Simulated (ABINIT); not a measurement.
SiC (F-43m), treated twice.

```cif
data_structure
_symmetry_space_group_name_H-M 'P 1'
_symmetry_Int_Tables_number 1
_cell_length_a 3.0816
_cell_length_b 3.0816
_cell_length_c 3.0816
_cell_angle_alpha 60.000
_cell_angle_beta 60.000
_cell_angle_gamma 60.000
_cell_volume 20.69
loop_
_atom_site_label
_atom_site_type_symbol
_atom_site_fract_x
_atom_site_fract_y
_atom_site_fract_z
_atom_site_occupancy
Si1 Si 0.00000 0.00000 0.00000 1
C2 C 0.25000 0.25000 0.25000 1
```

The cell and positions come from the Crystallography Open Database and are kept as given unless a step says otherwise.

The first (ABINIT, G0W0 on LDA, norm-conserving files, 6×6×6 mesh, 81 bands, screening to 264 eV, Godby-Needs plasmon pole) moved the gap on the mesh from 1.33 eV to 2.21 eV.

What gap does the second give (ABINIT, QSGW on LDA, norm-conserving files, 6×6×6 mesh, 81 bands, screening to 264 eV, Godby-Needs plasmon pole, carried to self-consistency)?

2.71 eV, that is +0.50 eV from the first. Updating levels and orbitals weakens the screening, and without vertex terms the gap overshoots.

In the updated screening the q = 0 part is built from Kohn-Sham bands under a rigid shift, the other q from the quasiparticle levels.

Measured cost of this study's runs, whether or not they are used above (ABINIT, LDA, SiC, 2 atoms, cutoff 37 Ha), all on 4 MPI ranks of Arm Neoverse V2, shared host:

| run | k-mesh | bands | screening cutoff | frequencies | runs | wall time |
| --- | --- | --- | --- | --- | --- | --- |
| SCF | 8×8×8 | – | – | – | 1 | 3.2 s |
| states at fixed density | 6×6×6 | 89 | – | – | 1 | 11 s |
| screening | 6×6×6 | 81 | 9.7 Ha | plasmon pole | 1 | 27 s |
| G0W0 self-energy | 6×6×6 | 81 | 9.7 Ha | plasmon pole | 1 | 13 s |
| QSGW self-energy, one cycle | 6×6×6 | 81 | 9.7 Ha | plasmon pole | 5 | 7.9 to 8 min each |
| screening, one cycle | 6×6×6 | 81 | 9.7 Ha | plasmon pole | 8 | 2.7 to 27 s each |

Each time is that of one step. Some steps read the files of earlier runs, which need not all be listed here.

[Paths, hosts, dates, memory and timing lines, banners, echoed tables and standing remarks are left out of the program output.]

[Logs are printed without paths, hosts, clocks, repeated set-up lines and the standing remarks that a program may print on its own settings, such as how far it seeks lower states.]

[Runs of the session that timed out or met a known fault of the program may be left out.]

[Hosts, paths, dates, database ids (printed as entryN), source tags and the programs' standing remarks are cut or masked in the printed files.]

[G0W0 gaps are taken among the corrected bands and points alone; a level outside them can change the order at an edge.]

[Where the unnamed code stands beside ABINIT at settings called matched, ABINIT's density can come from a denser mesh and the files from another edition; pairs whose starting gaps differed by over 0.03 eV were left out, so agreement reads better than it is.]
